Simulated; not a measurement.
## Zn_Na (+1) in a 24-atom cell of NaYS2 (R-3m)

Aim: the structure, spin and electronic states of Zn_Na in NaYS2 (R-3m) with charge +1. The model is a cell of 24 host atoms with 1 Na taken out and 1 Zn put in.

Main program and level: unnamed code; plane-wave PAW DFT, LDA; relaxation and single points of a defect supercell at fixed charge in a uniform background.

### 1. The starting structure

The cell holds 24 atoms: 5 Na, 6 Y, 12 S and 1 Zn. Cell: a = 7.795 Å, b = 11.692 Å, c = 6.833 Å, α = 73.4°, β = 73.4°, γ = 60.0°. It derives from NaYS2 (space group R-3m). Nearest the centre at fractional (0.500, 0.667, 0.000): Zn21 at 0.00 Å, S11 at 2.84 Å, S20 at 2.84 Å, S12 at 2.84 Å, S19 at 2.84 Å, S24 at 2.84 Å, S7 at 2.84 Å, Na17 at 3.90 Å. The cell carries charge +1.

Coordinates:

```xyz
24
Lattice="-3.8974 6.7505 0.0000 -11.6922 0.0000 0.0000 -1.9487 1.1251 6.4523" Properties=species:S:1:pos:R:3 pbc="T T T"
Na    0.0000    0.0000    0.0000
Y    -3.8974    2.2502    3.2262
S    -5.8461    3.3752    4.7191
S    -1.9487    1.1251    1.7333
Na   -3.8974    0.0000    0.0000
Y    -7.7948    2.2502    3.2262
S    -9.7435    3.3752    4.7191
S    -5.8461    1.1251    1.7333
Na   -7.7948    0.0000    0.0000
Y   -11.6922    2.2502    3.2262
S   -13.6409    3.3752    4.7191
S    -9.7435    1.1251    1.7333
Na   -1.9487    3.3752    0.0000
Y    -5.8461    5.6254    3.2262
S    -7.7948    6.7505    4.7191
S    -3.8974    4.5003    1.7333
Na   -5.8461    3.3752    0.0000
Y    -9.7435    5.6254    3.2262
S   -11.6922    6.7505    4.7191
S    -7.7948    4.5003    1.7333
Zn   -9.7435    3.3752    0.0000
Y   -13.6409    5.6254    3.2262
S   -15.5896    6.7505    4.7191
S   -11.6922    4.5003    1.7333
```

The host's dielectric constants go in as inputs: (5.85, 5.85, 4.44) for the electrons alone, (15.32, 15.32, 9.12) with the ions, from a response run on this crystal (DFPT, PBEsol) at that run's own cell.

The cell's shortest repeat is 6.8 Å.

### 2. Relaxation, LDA

Random displacements of about 0.05 Å break the site symmetry at the start, so that the relaxation can reach a distorted minimum if there is one. Forces are taken at one point at (¼, ¼, ¼). The cell holds 1 electron fewer than the neutral one, with a uniform background that keeps it neutral on the whole.

File qp1.relax/input.yaml:

```yaml
crystal:
  lattice:
    - [-1.94870097, 3.37524908, -1.0e-08]
    - [-3.89740193, 0.0, 0.0]
    - [-1.94870097, 1.12508304, 6.45233718]
  atoms:
    - { symbol: Na, position: [0.0, 0.0, 0.0] }
    - { symbol: "Y", position: [0.5, 0.5, 0.5] }
    - { symbol: S, position: [0.75620971, 0.75620971, 0.73137087] }
    - { symbol: S, position: [0.24379029, 0.24379029, 0.26862913] }
  supercell: [2, 3, 1]
  defects: [{ substitution: { at: 20, symbol: Zn } }]
total_charge: 1
basis:
  ecutwfc: 420
  xc_grid: 2
hamiltonian:
  xc: lda
kpoints:
  mp_grid: { grid: [1, 1, 1], shift: [0.25, 0.25, 0.25] }
scf:
  occupations: { method: fixed }
  max_iter: 100
output:
  forces: true
  charged_corrections: { epsilon: [5.85, 5.85, 4.44], static_epsilon: [15.32, 15.32, 9.12] }
relax:
  f_tol: 0.02
  max_steps: 80
  random_displacement: { amplitude: 0.05, seed: 485 }
checkpoint:
  write: "../qp1.relax.run"
  compress: false
  write_wavefunctions: true
  write_every: 100000
```

Run with:

```
$ dft run input.yaml --threads 8 --pin off --max-ram 13189MiB --backend cpu --events-out ev --progress --plain --runs-dir out
```

Numbers of over 12 decimals in the logs are rounded to 6 here.

Output:

```text
[... repeated set-up lines and file paths are left out, and long positions are rounded to six places ...]
Engine: dft, aarch64-unknown-linux-gnu
Pseudopotentials: kind: paw
Pseudopotential: Na, paw, valence charge 9, recommended cutoff 420 eV (normal), Na.paw
Pseudopotential: Y, paw, valence charge 11, recommended cutoff 420 eV (normal), Y.paw
Pseudopotential: S, paw, valence charge 6, recommended cutoff 420 eV (normal), S.paw
Pseudopotential: Zn, paw, valence charge 12, recommended cutoff 420 eV (normal), Zn.paw
Functional definition: SPW92
  exchange = slater_x
  correlation = pw_c
Crystal: 24 atoms, lattice volume = 509.271 Å³
Basis set: ecut = 420 eV, 9969 PW (Γ), exchange–correlation on 108×160×96 points (8 copies of the dense FFT grid, shifted against one another)
Bands: 121, of which v1, the nominal top of the filled ones, is band 97 counted from 1 (96 counted from 0)
Symmetry: 1 space group operations
k-points: 1
Non-local potential: Na, projectors of the file, l = 0: 3, l = 1: 2, l = 2: 1
Non-local potential: Y, projectors of the file, l = 0: 3, l = 1: 2, l = 2: 2, l = 3: 1
Non-local potential: S, projectors of the file, l = 0: 2, l = 1: 2, l = 2: 2
Non-local potential: Zn, projectors of the file, l = 0: 2, l = 1: 2, l = 2: 3, l = 3: 1
PAW form: soft (Blöchl's): semilocal exchange-correlation on the pseudo side does not see the compensation charge
PAW frozen core: Na, regenerated for the run's functional, and the local potential with it (the file was generated under x = pbe(κ = 0.804, μ = 0.219515), c = pbe(β = 0.066725))
PAW frozen core: Y, regenerated for the run's functional, and the local potential with it (the file was generated under x = pbe(κ = 0.804, μ = 0.219515), c = pbe(β = 0.066725))
PAW frozen core: S, regenerated for the run's functional, and the local potential with it (the file was generated under x = pbe(κ = 0.804, μ = 0.219515), c = pbe(β = 0.066725))
PAW frozen core: Zn, regenerated for the run's functional, and the local potential with it (the file was generated under x = pbe(κ = 0.804, μ = 0.219515), c = pbe(β = 0.066725))
PAW one-centre angular grid: Na, 110 points (default); XC on 64 Gauss nodes
PAW one-centre angular grid: Y, 590 points (default); XC on 64 Gauss nodes
PAW one-centre angular grid: S, 110 points (default); XC on 64 Gauss nodes
PAW one-centre angular grid: Zn, 590 points (default); XC on 64 Gauss nodes
Initial density: superposition of atomic densities (neutral atoms scaled as one to the charged cell's electrons: chi_scale 0, normalization atom), corrected by the library's trained network
Initial wavefunctions: pseudopotential atomic-orbital guess
Functional: x = slater, c = lda
SCF iter   1: F=—  HF=-43537.710235 eV  |F-HF|=—  |Δ(HF+E_count)|=         —  Δρ=9.82e-3  dr2=5.71e-1  ethr=1.77e-3  ⟨swp⟩=5.0  Hψ=394  notcnv=0  defer=21
preconditioner: auto → Resta (q_TF=auto, 2.323 Å⁻¹)  ε∞=5.1  [insulator: Δε(μ)=1.787 eV  Ē_g=8.406 eV  n_scr=110 (ndim 8)  ℏωp=16.9 eV  f_vac=0.000  ε∞_Penn≈5.1]
SCF iter   2: F=—  HF=-43537.542068 eV  |F-HF|=—  |Δ(HF+E_count)|=   1.68e-1  Δρ=3.87e-3  dr2=9.95e-2  ethr=2.95e-4  ⟨swp⟩=2.0  Hψ=173  notcnv=0  defer=22
SCF iter   3: F=—  HF=-43537.502350 eV  |F-HF|=—  |Δ(HF+E_count)|=   3.97e-2  Δρ=1.92e-3  dr2=1.88e-2  ethr=5.13e-5  ⟨swp⟩=3.0  Hψ=149  notcnv=0  defer=22
SCF iter   4: F=—  HF=-43537.493841 eV  |F-HF|=—  |Δ(HF+E_count)|=   8.51e-3  Δρ=8.94e-4  dr2=4.79e-3  ethr=9.69e-6  ⟨swp⟩=2.0  Hψ=173  notcnv=0  defer=22
SCF iter   5: F=—  HF=-43537.491641 eV  |F-HF|=—  |Δ(HF+E_count)|=   2.20e-3  Δρ=2.71e-4  dr2=4.32e-4  ethr=2.47e-6  ⟨swp⟩=2.0  Hψ=147  notcnv=0  defer=22
SCF iter   6: F=—  HF=-43537.491490 eV  |F-HF|=—  |Δ(HF+E_count)|=   1.51e-4  Δρ=5.03e-5  dr2=1.78e-5  ethr=2.23e-7  ⟨swp⟩=2.0  Hψ=141  notcnv=0  defer=22
SCF iter   7: F=-43537.491489 eV  HF=-43537.491491 eV  |F-HF|=1.87e-6  |Δ(HF+E_count)|=   3.55e-7  Δρ=2.83e-5  dr2=2.79e-6  ethr=5.15e-9  ⟨swp⟩=4.0  Hψ=354  notcnv=0
SCF 1 converged in 7 iterations: F = -43537.491489 eV  dr2 = 2.79e-6
  greatest PAW one-centre occupation: 0.999 electrons in one spin orbital (limit 2), on the Na atom at site 8 (counted from 0), in its partial waves of l = 0
relax step   1: F+E_penalty+E_count = -43537.49148880 eV  Δ(F+E_penalty+E_count) = +0.000e0 eV  max|allowed force component| = 8.947e-1 eV/Å  Δτ_max = 0.0000 Å  (7 SCF iters, dr2 threshold 1.00e-5 eV, accepted)
[... the SCF cycles and remarks between the steps are left out from here to the last step ...]
relax step   2: F+E_penalty+E_count = -43537.97928156 eV  Δ(F+E_penalty+E_count) = -4.878e-1 eV  max|allowed force component| = 4.348e-1 eV/Å  Δτ_max = 0.1949 Å  (5 SCF iters, dr2 threshold 5.00e-5 eV, accepted)
relax step   3: F+E_penalty+E_count = -43538.05277189 eV  Δ(F+E_penalty+E_count) = -7.349e-2 eV  max|allowed force component| = 1.713e-1 eV/Å  Δτ_max = 0.1435 Å  (6 SCF iters, dr2 threshold 1.18e-5 eV, accepted)
relax step   4: F+E_penalty+E_count = -43538.07958447 eV  Δ(F+E_penalty+E_count) = -2.681e-2 eV  max|allowed force component| = 8.414e-2 eV/Å  Δτ_max = 0.0778 Å  (6 SCF iters, dr2 threshold 4.55e-6 eV, accepted)
relax step   5: F+E_penalty+E_count = -43538.09634877 eV  Δ(F+E_penalty+E_count) = -1.676e-2 eV  max|allowed force component| = 7.220e-2 eV/Å  Δτ_max = 0.1300 Å  (7 SCF iters, dr2 threshold 1.10e-6 eV, accepted)
relax step   6: F+E_penalty+E_count = -43538.10283114 eV  Δ(F+E_penalty+E_count) = -6.482e-3 eV  max|allowed force component| = 6.859e-2 eV/Å  Δτ_max = 0.0631 Å  (6 SCF iters, dr2 threshold 1.26e-6 eV, accepted)
relax step   7: F+E_penalty+E_count = -43538.11078882 eV  Δ(F+E_penalty+E_count) = -7.958e-3 eV  max|allowed force component| = 1.212e-1 eV/Å  Δτ_max = 0.1499 Å  (7 SCF iters, dr2 threshold 3.46e-6 eV, accepted)
relax step   8: F+E_penalty+E_count = -43538.12942763 eV  Δ(F+E_penalty+E_count) = -1.864e-2 eV  max|allowed force component| = 1.997e-1 eV/Å  Δτ_max = 0.1974 Å  (6 SCF iters, dr2 threshold 1.33e-5 eV, accepted)
relax step   9: F+E_penalty+E_count = -43538.14619558 eV  Δ(F+E_penalty+E_count) = -1.677e-2 eV  max|allowed force component| = 2.665e-1 eV/Å  Δτ_max = 0.1942 Å  (6 SCF iters, dr2 threshold 3.99e-5 eV, accepted)
relax step  10: F+E_penalty+E_count = -43538.13924865 eV  Δ(F+E_penalty+E_count) = +6.947e-3 eV  max|allowed force component| = 2.895e-1 eV/Å  Δτ_max = 0.1435 Å  (6 SCF iters, dr2 threshold 7.10e-5 eV, rejected (line search))
relax step  11: F+E_penalty+E_count = -43538.16838108 eV  Δ(F+E_penalty+E_count) = -2.219e-2 eV  max|allowed force component| = 7.849e-2 eV/Å  Δτ_max = 0.0653 Å  (8 SCF iters, accepted)
relax step  12: F+E_penalty+E_count = -43538.17028197 eV  Δ(F+E_penalty+E_count) = -1.901e-3 eV  max|allowed force component| = 3.604e-2 eV/Å  Δτ_max = 0.0433 Å  (7 SCF iters, dr2 threshold 5.35e-7 eV, accepted)
relax step  13: F+E_penalty+E_count = -43538.17076019 eV  Δ(F+E_penalty+E_count) = -4.782e-4 eV  max|allowed force component| = 2.769e-2 eV/Å  Δτ_max = 0.0351 Å  (7 SCF iters, accepted)
relax step  14: F+E_penalty+E_count = -43538.17124073 eV  Δ(F+E_penalty+E_count) = -4.805e-4 eV  max|allowed force component| = 2.445e-2 eV/Å  Δτ_max = 0.0238 Å  (6 SCF iters, accepted)
SCF iter   1: F=—  HF=-43538.171674 eV  |F-HF|=—  |Δ(HF+E_count)|=         —  Δρ=1.82e-4  dr2=1.55e-4  ethr=8.70e-7  ⟨swp⟩=5.0  Hψ=225  notcnv=0  defer=22
SCF iter   2: F=—  HF=-43538.171633 eV  |F-HF|=—  |Δ(HF+E_count)|=   4.14e-5  Δρ=9.10e-5  dr2=3.08e-5  ethr=8.01e-8  ⟨swp⟩=2.0  Hψ=216  notcnv=0  defer=19
SCF iter   3: F=—  HF=-43538.171442 eV  |F-HF|=—  |Δ(HF+E_count)|=   1.91e-4  Δρ=1.50e-5  dr2=1.22e-6  ethr=1.59e-8  ⟨swp⟩=2.0  Hψ=192  notcnv=0  defer=15
SCF iter   4: F=—  HF=-43538.171442 eV  |F-HF|=—  |Δ(HF+E_count)|=   1.42e-7  Δρ=9.14e-6  dr2=2.78e-7  ethr=6.27e-10  ⟨swp⟩=2.0  Hψ=188  notcnv=0  defer=15
SCF iter   5: F=-43538.171442 eV  HF=-43538.171442 eV  |F-HF|=3.48e-8  |Δ(HF+E_count)|=   1.48e-7  Δρ=3.06e-6  dr2=4.06e-8  ethr=5.15e-11  ⟨swp⟩=4.0  Hψ=349  notcnv=0
SCF 15 converged in 5 iterations: F = -43538.171442 eV  dr2 = 4.06e-8
relax step  15: F+E_penalty+E_count = -43538.17144207 eV  Δ(F+E_penalty+E_count) = -2.013e-4 eV  max|allowed force component| = 3.121e-3 eV/Å  Δτ_max = 0.0040 Å  (5 SCF iters, accepted)
NSCF: frozen V_eff on 1 k-points
the band table was solved once a step of the walk had ended and its energy, with any forces and stress, was formed, with the checks that follow a solve (590 applications of the Hamiltonian). They found nothing against the state; [...]
SCF converged after 5 iterations
Free energy (F): -43538.171442 eV
Harris-Foulkes:  -43538.171442 eV  (|F-HF|=3.48e-8)
Internal energy: -43538.171442 eV  (E = F + TS)
E sigma→0 (E₀):  -43538.171442 eV
Fermi energy:    5.974623 eV
--- Per-component energies (eV) ---
  E_band       = -1673.276432
  E_kinetic    = 3865.711298
  E_local      = -13275.203929  (includes V_loc(G=0)·N_el)
  E_nonlocal   = 1872.640639
  E_hartree    = 4713.739892
  E_xc         = -2520.918401
  E_vxc        = -2557.950525  (∫ρ·V_xc dr)
  E_paw        = -26152.052669  (= ΣΔE_a)
  E_vpaw       = -1005.959135  (= ΣTr[D̂ρ^β])
  E_aug_tail   = -0.000383  (compensation charges beyond the density's cutoff)
  E_ewald      = -12048.165365
  E_core_change = 6.077477  (= ΣΔE_core)
  E_smearing   = -0.000000  (= −TS)
  E_closure    = -0.000000  (closes the sum)
  E_deformation_potential = 14.437817  (in the stress; not in F)
  Σ components = -43538.171442   (vs F -43538.171442, Δ=0.00e0)
--- Forces (eV/Å), atoms counted from 1 ---
  atom   1  Na     0.00003376    -0.00019674    -0.00050483
  atom   2  Y      0.00211792    -0.00048012    -0.00126748
  atom   3  S     -0.00045351    -0.00054057     0.00007597
  atom   4  S     -0.00001403     0.00099806     0.00018600
  atom   5  Na     0.00060141     0.00003925     0.00175560
  atom   6  Y     -0.00000081     0.00100883     0.00117139
  atom   7  S      0.00064380     0.00022457    -0.00018651
  atom   8  S     -0.00013535    -0.00124335    -0.00037938
  atom   9  Na     0.00075006    -0.00109411    -0.00053611
  atom  10  Y     -0.00135299     0.00064777    -0.00013942
  atom  11  S     -0.00009727     0.00045194     0.00008934
  atom  12  S     -0.00111971     0.00046438     0.00092944
  atom  13  Na    -0.00039361     0.00006135     0.00057350
  atom  14  Y     -0.00310008     0.00018127    -0.00000653
  atom  15  S     -0.00117648    -0.00072614     0.00145008
  atom  16  S      0.00090930    -0.00056099    -0.00036739
  atom  17  Na    -0.00038997     0.00018583    -0.00227247
  atom  18  Y      0.00230421    -0.00041103     0.00053429
  atom  19  S      0.00064465    -0.00062725    -0.00000453
  atom  20  S      0.00128022     0.00060861     0.00052318
  atom  21  Zn    -0.00311973     0.00012857    -0.00047730
  atom  22  Y      0.00058254    -0.00192799     0.00086372
  atom  23  S      0.00069237     0.00246267     0.00027240
  atom  24  S      0.00083140     0.00041872    -0.00225218
  max |Σ_I F_I| component: 7.35e-5 eV/Å
--- Charged-cell corrections in eV (Makov–Payne, q = +1.000 e, ε = [15.320, 15.320, 9.120]) ---
  F (periodic)     = -43538.171442  (uncorrected; the corrections below are reported, never added to it)
  E_corr1          = +0.195553  (monopole, q²α_M/2ε̄L, of the cell on which ε is isotropic)
  F Makov-Payne    = -43537.975889  (F + E_corr1; no measured alignment; for a localised charge, not one spread in a band: unchecked)
  no potential alignment in this run, which stands beside a crystal: run the host's input off dft write-host-input, and read the two finished runs by dft place-levels (neither reads a slab, a wire or a sheet, whose cell leaves a vacuum)
--- Band table (eV) ---
  k-point 0: bands = ["-43.4883", "-43.3858", "-43.3461", "-43.3272", [... 113 left out ...] "11.5039", "11.5674", "11.6400", "11.6991"]
--- Relaxed structure (15 steps of the walk, 14 accepted, 0 SCFs on fresh bases) ---
  F+E_penalty+E_count = -43538.17144207 eV   max|allowed force component| = 3.121e-3 eV/Å
  atoms:
    - { symbol: Na, position: [0.002307, -0.002899, -0.002003] }
    - { symbol: Y, position: [0.245792, 0.168712, 0.497084] }
    - { symbol: S, position: [0.376157, 0.258207, 0.720221] }
    - { symbol: S, position: [0.120132, 0.081229, 0.266289] }
    - { symbol: Na, position: [0.015324, 0.322267, -0.001987] }
    - { symbol: Y, position: [0.242953, 0.505466, 0.499621] }
    - { symbol: S, position: [0.371409, 0.588970, 0.730989] }
    - { symbol: S, position: [0.109578, 0.420542, 0.274608] }
    - { symbol: Na, position: [0.014171, 0.671522, 0.000877] }
    - { symbol: Y, position: [0.241391, 0.835272, 0.502327] }
    - { symbol: S, position: [0.374668, 0.919891, 0.724313] }
    - { symbol: S, position: [0.114290, 0.748026, 0.275364] }
    - { symbol: Na, position: [0.492607, 0.003463, -0.007917] }
    - { symbol: Y, position: [0.749460, 0.166763, 0.493910] }
    - { symbol: S, position: [0.871500, 0.252582, 0.730452] }
    - { symbol: S, position: [0.618165, 0.084386, 0.262232] }
    - { symbol: Na, position: [0.490024, 0.336475, -0.003891] }
    - { symbol: Y, position: [0.742503, 0.497232, 0.517291] }
    - { symbol: S, position: [0.856181, 0.593512, 0.748052] }
    - { symbol: S, position: [0.618848, 0.425866, 0.252664] }
    - { symbol: Zn, position: [0.632925, 0.616358, 0.049381] }
    - { symbol: Y, position: [0.741090, 0.842806, 0.494784] }
    - { symbol: S, position: [0.867479, 0.924447, 0.726524] }
    - { symbol: S, position: [0.618641, 0.744137, 0.256922] }
```

It took 16 s on 8 threads of Arm Neoverse V2, shared host; peak memory 0.73 GiB.

Relaxation path:

```csv
step,energy less that of the first step (eV),largest force component (eV/Å)
1,0.0000,0.8947
2,-0.4878,0.4348
3,-0.5613,0.1713
4,-0.5881,0.0841
5,-0.6049,0.0722
6,-0.6113,0.0686
7,-0.6193,0.1212
8,-0.6379,0.1997
9,-0.6547,0.2665
10,-0.6478,0.2895
11,-0.6769,0.0785
12,-0.6788,0.0360
13,-0.6793,0.0277
14,-0.6798,0.0244
15,-0.6800,0.0031
```

Relaxation step 10 was tried and not accepted.

The atoms that moved most (Å, from the sites as typed, ahead of the random displacement, the mean shift of all atoms taken out):

```csv
atom,dx,dy,dz,length
Zn21,-0.018,0.945,0.316,0.996
S19,-0.034,-0.137,0.105,0.177
S20,-0.081,-0.047,-0.105,0.141
Na9,-0.106,0.089,0.003,0.138
S24,0.088,-0.043,-0.078,0.125
Na5,0.081,0.093,-0.015,0.124
Y18,0.036,-0.039,0.109,0.122
Y22,-0.058,-0.074,-0.036,0.101
```

The relaxed structure:

```xyz
24
Lattice="-3.8974 6.7505 0.0000 -11.6922 0.0000 0.0000 -1.9487 1.1251 6.4523" Properties=species:S:1:pos:R:3 pbc="T T T"
Na    0.0288    0.0133   -0.0129
Y    -3.8992    2.2185    3.2074
S    -5.8885    3.3496    4.6471
S    -1.9369    1.1105    1.7182
Na   -3.8239    0.1012   -0.0128
Y    -7.8305    2.2022    3.2237
S    -9.7584    3.3296    4.7166
S    -5.8793    1.0487    1.7719
Na   -7.9085    0.0967    0.0057
Y   -11.6858    2.1947    3.2412
S   -13.6273    3.3441    4.6735
S    -9.7281    1.0813    1.7767
Na   -1.9449    3.3164   -0.0511
Y    -5.8333    5.6149    3.1869
S    -7.7733    6.7049    4.7131
S    -3.9069    4.4680    1.6920
Na   -5.8364    3.3035   -0.0251
Y    -9.7156    5.5943    3.3377
S   -11.7341    6.6213    4.8267
S    -7.8836    4.4618    1.6303
Zn   -9.7696    4.3281    0.3186
Y   -13.7068    5.5594    3.1925
S   -15.6055    6.6733    4.6878
S   -11.6124    4.4652    1.6577
```

The largest force component ends at 0.0031 eV/Å, within the tolerance of 0.02 eV/Å. The energy fell by 0.68 eV, counted from the randomly displaced start.

Neighbours of Zn21 at the end:

```csv
atom,distance (Å)
S19,2.268
S24,2.282
S20,2.301
Na9,3.254
Na5,3.267
Y18,3.274
S11,3.534
S7,3.546
S12,3.559
```

[end of part 1 of 2]

[Logs are printed without paths, hosts, clocks, repeated set-up lines and the standing remarks that a program may print on its own settings, such as how far it seeks lower states.]

[Hosts, paths, dates, database ids (printed as entryN), source tags and the programs' standing remarks are cut or masked in the printed files.]

[A defect's name tells the site on which it was built; relaxed atoms can leave that site.]

[For some hosts the program warned that the k-mesh of the response run may be too coarse for force constants and the static dielectric constant; such warnings are not shown here.]
